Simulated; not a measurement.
# CaF2 (Fluorite, Fm-3m): lattice thermal conductivity, part 2 of 3

Wanted: κ(T), lifetimes and mean free paths for CaF2 (Fluorite).

Experimental results on record:
- thermal conductivity 9.76 W/m/K near room temperature (given in “Predicting the lattice thermal conductivity of solids by solving the Boltzmann transport equation: AFLOW - AAPL an automated, accurate and efficient framework”, 2017, arXiv:1611.05481)

DFT r2SCAN, scalar-relativistic, plane waves, PAW.

So far. Step 2 (Probe on a coarse mesh): The start is under -1.1 GPa at this level and looks like an insulator or semiconductor on this mesh. Step 4 (Tight relaxation): The residual pressure is 0.0023 GPa, small enough for phonons. The relaxed cell has a = 5.439 Å (conventional setting).

## 6. Anharmonic force constants and conductivity

The supercell must be wider than twice the pair cutoff, and the number of displaced cells grows with the pairs inside it, which is where the cost lies.

The input, input.yaml:

```yaml
crystal:
  lattice:
    - [0.0, 2.7195741635, 2.7195741635]
    - [2.7195741635, 0.0, 2.7195741635]
    - [2.7195741635, 2.7195741635, 0.0]
  atoms:
    - { symbol: Ca, position: [0.0, 0.0, 0.0] }
    - { symbol: F, position: [0.25, 0.25, 0.25] }
    - { symbol: F, position: [0.75, 0.75, 0.75] }
kpoints:
  mp_grid: { grid: [6, 6, 6] }
hamiltonian:
  xc: r2scan
scf:
  occupations: { method: fixed }
output:
  eigenvalues: true
phonons:
  method: fd
  dielectric: true
  qmesh: [6, 6, 6]
  temperatures: { t_max: 1000, t_step: 50 }
  qpath:
    path:
      - [[0.0, 0.0, 0.0], [0.5, 0.0, 0.5], [0.5, 0.25, 0.75], [0.375, 0.375, 0.75], [0.0, 0.0, 0.0], [0.5, 0.5, 0.5], [0.625, 0.25, 0.625], [0.5, 0.25, 0.75], [0.5, 0.5, 0.5], [0.375, 0.375, 0.75]]
      - [[0.625, 0.25, 0.625], [0.5, 0.0, 0.5]]
    npoints: 10
  third_order: { supercell: [3, 3, 3], pair_cutoff: 4.61 }
  lattice_thermal_conductivity:
    qmesh: [19, 19, 19]
    temperatures: [100.0, 150.0, 200.0, 300.0, 400.0, 500.0, 600.0, 800.0]
    isotope_mass_variance: [{ species: Ca, variance: 0.0002976 }, { species: F, variance: 0.0 }]
    solution: relaxation_time
```

On the command line:

```console
> dft run input.yaml --threads 18 --pin off --max-ram 92160MiB --backend cuda --events-out ev --progress --plain --runs-dir out
```

Numbers of over 12 decimals in the logs are rounded to 6 here.

The log of the run:

```text
Warning: phonons: the dynamical matrix that this run interpolates holds no multipole term above the dipole-dipole one, and a site of this crystal is no centre of inversion, so its interpolated transverse optical and acoustic branches and sound speeds can stay off near Gamma, and the density of states and the thermodynamics with them. What a run solves at a wave vector of phonons.qpoints, Gamma apart, where the deck admits one, is free of this, and under fd what a larger phonons.supercell samples
Warning: phonons.dielectric: true without phonons.rigid_motions: the static dielectric tensor ε⁰ will be withheld (ε∞, Z* and the rows of modes are given); for a crystal or a slab, whose only rigid motions are the translations, set phonons.rigid_motions: translations
[...]
Crystal: 18 atoms, lattice volume = 241.370 Å³
Basis set: ecut = 500 eV, 6073 PW (Γ), FFT grids on a1, −a1+a2+a3, −a1+a3, exchange–correlation on 240×576×400 points (512 copies of the dense FFT grid, shifted against one another)
Bands: 90, of which v1, the nominal top of the filled ones, is band 72 counted from 1 (71 counted from 0)
Symmetry: 24 space group operations
k-points: 16 of 36
[...]
SCF iter   1: F=—  HF=-20688.718223 eV  |F-HF|=—  |Δ(HF+E_count)|=         —  Δρ=2.16e-8  dr2=8.07e-13  dr2_τ=1.04e-13  ethr=1.00e-12  ⟨swp⟩=3.0  Hψ=3602  notcnv=0
[...]
SCF iter   2: F=-20688.718223 eV  HF=-20688.718223 eV  |F-HF|=1.09e-11  |Δ(HF+E_count)|=  7.28e-12  Δρ=6.45e-9  dr2=6.71e-14  dr2_τ=2.80e-14  ethr=1.00e-12  ⟨swp⟩=3.0  Hψ=2860  notcnv=0
SCF 1 converged in 2 iterations: F = -20688.718223 eV  dr2 = 6.71e-14
[...]
SCF 2 converged in 2 iterations: F = -20688.718223 eV  dr2 = 2.40e-14
[...]
Crystal: 3 atoms, lattice volume = 40.228 Å³
Basis set: ecut = 500 eV, 965 PW (Γ), exchange–correlation on 120×120×120 points (64 copies of the dense FFT grid, shifted against one another)
Bands: 16, of which v1, the nominal top of the filled ones, is band 12 counted from 1 (11 counted from 0)
Symmetry: 48 space group operations
k-points: 30 of 216 (irreducible under 8 space group operations, time reversal used)
[...]
SCF 3 converged in 3 iterations: F = -3448.119697 eV  dr2 = 2.49e-11
[...]
SCF 10 converged in 2 iterations: F = -20688.718223 eV  dr2 = 8.04e-14
[...]
SCF 17 converged in 7 iterations: F = -20688.718206 eV  dr2 = 5.52e-12
[...]
SCF 24 converged in 8 iterations: F = -20688.718204 eV  dr2 = 7.74e-13
[...]
SCF 31 converged in 8 iterations: F = -20688.718205 eV  dr2 = 8.48e-13
[...]
SCF 38 converged in 8 iterations: F = -20688.718205 eV  dr2 = 8.05e-13
[...]
SCF 45 converged in 7 iterations: F = -20688.718205 eV  dr2 = 6.20e-12
[...]
SCF 52 converged in 4 iterations: F = -20688.718206 eV  dr2 = 2.55e-12
[...]
SCF 59 converged in 4 iterations: F = -20688.718205 eV  dr2 = 3.05e-12
[...]
SCF 66 converged in 8 iterations: F = -93099.225353 eV  dr2 = 1.89e-10
[...]
SCF 73 converged in 8 iterations: F = -93099.225512 eV  dr2 = 1.59e-10
[...]
SCF 80 converged in 8 iterations: F = -93099.224827 eV  dr2 = 1.05e-10
[...]
SCF 87 converged in 8 iterations: F = -93099.225510 eV  dr2 = 1.59e-10
[...]
SCF 94 converged in 8 iterations: F = -93099.224201 eV  dr2 = 1.16e-10
[...]
SCF 101 converged in 8 iterations: F = -93099.225658 eV  dr2 = 1.46e-10
[...]
SCF 108 converged in 8 iterations: F = -93099.221832 eV  dr2 = 5.45e-10
[...]
SCF 115 converged in 8 iterations: F = -93099.227114 eV  dr2 = 2.61e-10
[...]
SCF 122 converged in 8 iterations: F = -93099.226877 eV  dr2 = 2.60e-10
[...]
SCF 129 converged in 8 iterations: F = -93099.226962 eV  dr2 = 2.92e-10
[...]
SCF 136 converged in 8 iterations: F = -93099.225626 eV  dr2 = 1.49e-10
[...]
SCF 143 converged in 8 iterations: F = -93099.226878 eV  dr2 = 2.53e-10
[...]
SCF 150 converged in 8 iterations: F = -93099.226877 eV  dr2 = 2.60e-10
[...]
SCF 157 converged in 8 iterations: F = -93099.225658 eV  dr2 = 1.47e-10
[...]
SCF 164 converged in 8 iterations: F = -93099.226934 eV  dr2 = 2.75e-10
[...]
symmetry images taken by strict's conditions (phonons.symmetry_images: auto; settled by no image being taken that strict refuses)
  supercell 10 (6 cells, vectors [1, 0, 0], [0, 1, 0], [0, 0, 6] in multiples of the cell's): 3 displaced members by 0.0025 Å; free energy -20688.718223 eV; taken off its force constants: by the sum rule 1.0e-4, by the symmetrisation 1.1e-4 eV/Å²; Γ matrix within 1.9e-5 eV/Å² of supercell 1's
[...]
q = [0.0000, 0.0000, 0.0000] (star 1, supercell 1; hermiticity 4.57e-17, symmetrization 7.17e-6): -0.00 -0.00 0.00 262.14 262.14 262.14 327.90 327.90 327.90
[...]
joined force constants: q→R imaginary residual 1.03e-18
  density of states and harmonic sums: on the 24×24×24 q-mesh, interpolated from the force constants of a 6×6×6 supercell (with the dipole–dipole term)
  largest difference from the sums on the solved wave vectors: F 3.72e-3 eV, S 4.91e-6 and C_V 1.17e-6 eV/K
  zero-point energy: 0.144472 eV/cell   skipped modes (ω ≤ 0): 3   left out of the sums: 2.41e-5 of the cell's modes: C_V's classical limit lies that fraction below 3 k_B per atom; for a crystal, a wire or a layer, F and S can be off by more, and a phonons.interpolated_qmesh denser along its periods is the remedy for the sampling
--- Third-order force constants: 105 member SCFs in a 3×3×3 supercell (pair cutoff 4.610 Å, amplitude 0.03 Å, SCF threshold 1.00e-9 eV, Σ member SCF iterations 840) ---
[...]
sum-rule residual: 3.424e-1 → 1.428e-14 eV/Å³; symmetrization residual: 4.711e-3 eV/Å³; largest sum-rule correction relative to its orbit: 2.341e-1, on the orbit of the block of home site 0 with site 2 of cell (-2, -1, 0) and site 2 of cell (-2, -1, 0), whose norm before the correction was 4.312e-1 eV/Å³
--- Lattice thermal conductivity: 19×19×19 mesh (220 irreducible points), tetrahedron method ---
  three-phonon and isotope scattering only; four-phonon, boundary and, in a metal, phonon-electron scattering are left out
  each conductivity is what the modes' populations carry and what the coherences between them add
  conductivity (a third of the tensor's trace), W/(m K), in the relaxation-time approximation:
       T (K)   relaxation time
      100.00           44.3145
      150.00           25.2152
      200.00           18.2628
      300.00           12.1110
      400.00            9.1884
      500.00            7.4614
      600.00            6.3180
      800.00            4.8962
```

Wall time 9.1 min (1 × NVIDIA GB200 with 18 threads of Arm Neoverse V2, shared host); peak memory 2.2 GiB.

Numbers from this step:

| Property | Result |
| --- | --- |
| lowest frequency on the path | 0 cm⁻¹ |
| zero-point energy | 0.1445 eV/cell |
| point group | m-3m |
| highest frequency | 475.5 cm⁻¹ |
| mean sound speed | 4.095 km/s |
| Debye temperature elastic | 513 K |
| Debye temperature from the second moment | 506 K |
| κ at 300 K (relaxation time) | 12.11 W/m/K |
| dipole term | run |
| mean free path at half of κ | 8.62 nm |
| share of κ above the three lowest branches | 0.279 |
| third-order blocks | 2139 |
| periodic aliases dropped | 324 |
| largest relative sum-rule correction | 0.2341 |
| displaced cells, third order | 105 |

LO-TO term included. The phonon branches at the labelled points (cm⁻¹):

```csv
point,branch 1,branch 2,branch 3,branch 4,branch 5,branch 6,branch 7,branch 8,branch 9
Γ,0,0,0,262,262,328,328,328,476
halfway,100,100,208,245,245,260,333,333,450
X,143,185,185,194,194,324,339,339,396
halfway,150,180,198,214,218,306,323,345,389
W,162,169,201,260,260,280,280,355,379
halfway,157,184,192,244,246,284,306,349,382
K,154,183,213,214,241,292,326,335,384
halfway,110,124,197,249,281,293,295,334,427
Γ,0,0,0,262,262,328,328,328,476
halfway,99,99,167,266,266,314,314,316,439
L,145,145,260,282,282,286,286,338,352
halfway,159,180,217,250,253,296,310,339,368
U,154,183,213,214,241,292,326,335,384
halfway,157,184,192,244,246,284,306,349,382
W,162,169,201,260,260,280,280,355,379
halfway,164,186,206,234,278,285,301,345,371
L,145,145,260,282,282,286,286,338,352
halfway,159,180,217,250,253,296,310,339,368
K,154,183,213,214,241,292,326,335,384
jump to U,154,183,213,214,241,292,326,335,384
halfway,146,191,193,193,209,315,336,338,392
X,143,185,185,194,194,324,339,339,396
```

The phonon branches as a text plot (rows in cm⁻¹):

```
    466 |****                  ******
    446 |    **               *      **
    426 |      *             *
    406 |       *           *          *
    386 |        ***********            *    ********       *****
    367 |                                *  *        **   **
    347 |       *********  **             ***  *************   **
    327 |******* ***    ***  *********  **   ***            *****
    307 | **    *  **  *   *  **      **   **   *    ***  **  **
    287 |   *        *****  **          ****************** ***
    267 |**  * *     **   **  *********** **     ****  ****
    248 |  ****      ***********        *** ****** ** ** *****
    228 |     **    *   * * *          *   * ***     **   * ***
    208 |    * **  **** **                  *  *  *  *     * ***
    188 |        ***   ***   *              *  *** ***     * ****
    168 |   *   *   ***   *   *       *    ****  ******   ***
    149 |      ******  ******            ***   **     *****  ****
    129 |  *  *             ** *     * **
    109 |    *               **     * *
     89 | * *                 ***    *
     69 |  *                   *    *
     50 |**                     **
     30 |*                       * *
     10 |                         *
         Γ       X    W  K        Γ      L     U  W     L   K|U X
```

The lattice thermal conductivity, RTA xx by temperature:

```csv
temperature (K),"lattice thermal conductivity, RTA xx (W/m/K)"
100,44.3
150,25.2
200,18.3
300,12.1
400,9.19
500,7.46
600,6.32
800,4.90
```

Phonopy on the run's constants, 19x19x19 mesh, Gaussian sigma 3.6 cm⁻¹. Modes against wavenumber; read off at these points; values in 1/cm⁻¹/cell:

```csv
wavenumber (cm⁻¹),Ca,F
-10.0,0,0
0.0,2.0e-5,2.0e-5
10.0,2.5e-6,2.5e-6
20.0,1.9e-4,1.8e-4
30.0,1.8e-4,1.7e-4
40.0,6.5e-4,6.0e-4
50.0,5.9e-4,5.6e-4
60.0,0.00139,0.00128
70.0,0.00128,0.00118
80.0,0.00234,0.00213
90.0,0.00261,0.00231
100.0,0.00356,0.00320
110.0,0.00496,0.00418
120.0,0.00574,0.00470
130.0,0.00793,0.00630
140.0,0.0114,0.00867
150.0,0.0155,0.0153
160.0,0.0158,0.0230
162.7,0.0153,0.0230
170.0,0.0142,0.0197
180.0,0.0125,0.0185
190.0,0.00965,0.0110
200.0,0.00697,0.0110
210.0,0.00534,0.0121
220.0,0.0104,0.0157
230.0,0.0167,0.0203
240.0,0.0198,0.0223
250.0,0.0208,0.0256
260.0,0.0170,0.0278
270.0,0.0145,0.0256
280.0,0.0164,0.0250
287.4,0.0180,0.0275
290.0,0.0166,0.0276
300.0,0.00870,0.0252
310.0,0.00430,0.0240
320.0,0.00212,0.0284
330.0,0.00153,0.0470
335.4,0.0022,0.0516
340.0,0.00273,0.0475
350.0,9.8e-4,0.0159
360.0,5.4e-4,0.00273
370.0,0.00112,0.00672
380.0,0.00233,0.0211
390.0,0.00266,0.0147
400.0,0.00289,0.00942
405.8,0.00292,0.00723
410.0,0.00278,0.00611
420.0,0.00271,0.00477
430.0,0.00260,0.00388
440.0,0.00231,0.00307
450.0,0.00195,0.00238
460.0,0.00150,0.00172
470.0,8.0e-4,8.8e-4
480.0,4.9e-5,5.7e-5
490.0,0,0
```

Distinct triplets, nearest first. Third order norms, by row:

```csv
sites,side 1 (Å),side 2 (Å),side 3 (Å),norm of the 27 components (eV/Å³)
Ca-Ca-Ca,0,0,0,0
F-F-F,0,0,0,30.21
Ca-F-F,0,2.36,2.36,14.09
Ca-F-Ca,0,2.36,2.36,14.4
Ca-F-F,2.36,2.36,2.72,0.345
F-F-F,0,2.72,2.72,3.906
Ca-F-F,2.36,2.36,3.85,0.381
Ca-F-Ca,2.36,2.36,3.85,0.555
F-F-F,2.72,2.72,3.85,0.087
Ca-Ca-Ca,0,3.85,3.85,1.798
Ca-Ca-Ca,3.85,3.85,3.85,0.127
F-F-F,0,3.85,3.85,0.447
F-F-F,3.85,3.85,3.85,0.009
F-F-F,3.85,3.85,3.85,0.033
Ca-F-F,2.36,2.72,4.51,0.223
Ca-F-F,2.36,3.85,4.51,0.071
Ca-F-Ca,2.36,3.85,4.51,0.142
Ca-F-F,0,4.51,4.51,0.395
Ca-F-F,3.85,4.51,4.51,0.018
Ca-F-F,3.85,4.51,4.51,0.012
Ca-F-F,2.72,4.51,4.51,0.037
Ca-F-Ca,3.85,4.51,4.51,0.043
Ca-F-Ca,3.85,4.51,4.51,0.017
Ca-F-Ca,0,4.51,4.51,0.397
```

Born charge (rows field, columns displacement) (e), principal values of the symmetric part by kind of site:

```csv
atom,atoms with these values,low,middle,high,mean
Ca1,1,2.35,2.35,2.35,2.35
F2,2,-1.17,-1.17,-1.17,-1.17
```

In full for F2:

```
-1.17  0.00  0.00
 0.00 -1.17  0.00
 0.00  0.00 -1.17
```

RTA, 300 K. Kappa by branch, by row:

```csv
branch (by rank),mean frequency (THz),mean rms speed (km/s),median lifetime (ps),share of kappa
1,4.19,2.26,1.51,0.149
2,4.57,2.62,2.19,0.28
3,6.07,3.41,1.66,0.292
4,7.28,1.78,1.6,0.056
5,7.67,2.33,1.57,0.09
6,8.59,2.21,1.31,0.075
7,9.34,1.93,0.994,0.039
8,10.12,0.94,0.876,0.008
9,12.04,2.14,0.269,0.011
```

The spectral kappa at 300 K, relaxation time (W/m/K/THz) by frequency; read off at these points:

frequency (THz), spectral kappa at 300 K, relaxation time (W/m/K/THz) and a bar:
```
     0.25       0.00 
     0.75       1.07 ################
     1.25       2.02 ##############################
     1.75       1.36 ####################
     2.25       1.34 ####################
     2.75       1.43 #####################
     3.25       1.03 ###############
     3.75       1.44 #####################
     4.25       1.33 ####################
     4.75       1.44 #####################
     5.25       1.27 ###################
     5.75       1.23 ##################
     6.25       1.17 #################
     6.75       1.09 ################
     7.25       1.16 #################
     7.75       1.34 ####################
     8.25       1.42 #####################
     8.75       0.92 ##############
     9.25       0.56 ########
     9.75       0.22 ###
    10.25       0.11 ##
    10.75       0.03 
    11.25       0.06 #
    11.75       0.08 #
    12.25       0.04 #
    12.75       0.02 
    13.25       0.01 
    13.75       0.01 
    14.25       0.00
```

Relaxation-time solution. Table of share of κ carried by shorter paths by mean free path:

```csv
mean free path (nm),100 K,300 K,800 K
0.316,0,0,0.013
0.464,0,0.002,0.024
0.681,0,0.007,0.045
1,0,0.014,0.107
1.47,0.001,0.024,0.25
2.15,0.001,0.055,0.404
3.16,0.002,0.129,0.538
4.64,0.005,0.285,0.645
6.81,0.012,0.414,0.717
10,0.027,0.553,0.771
14.7,0.059,0.637,0.819
21.5,0.127,0.706,0.854
31.6,0.229,0.759,0.886
46.4,0.325,0.803,0.907
68.1,0.408,0.84,0.93
100,0.487,0.875,0.949
147,0.566,0.914,1
215,0.626,0.922,1
316,0.679,0.963,1
464,0.752,1,1
681,0.785,1,1
1000,0.839,1,1
1470,0.859,1,1
2150,0.882,1,1
3160,1,1,1
```

[end of part 2 of 3]

[Logs are printed without paths, hosts, clocks, repeated set-up lines and the standing remarks that a program may print on its own settings, such as how far it seeks lower states.]

[Hosts, paths, dates, database ids (printed as entryN), source tags and the programs' standing remarks are cut or masked in the printed files.]

[A step with changed settings may run another functional than the one named; its input shows which.]
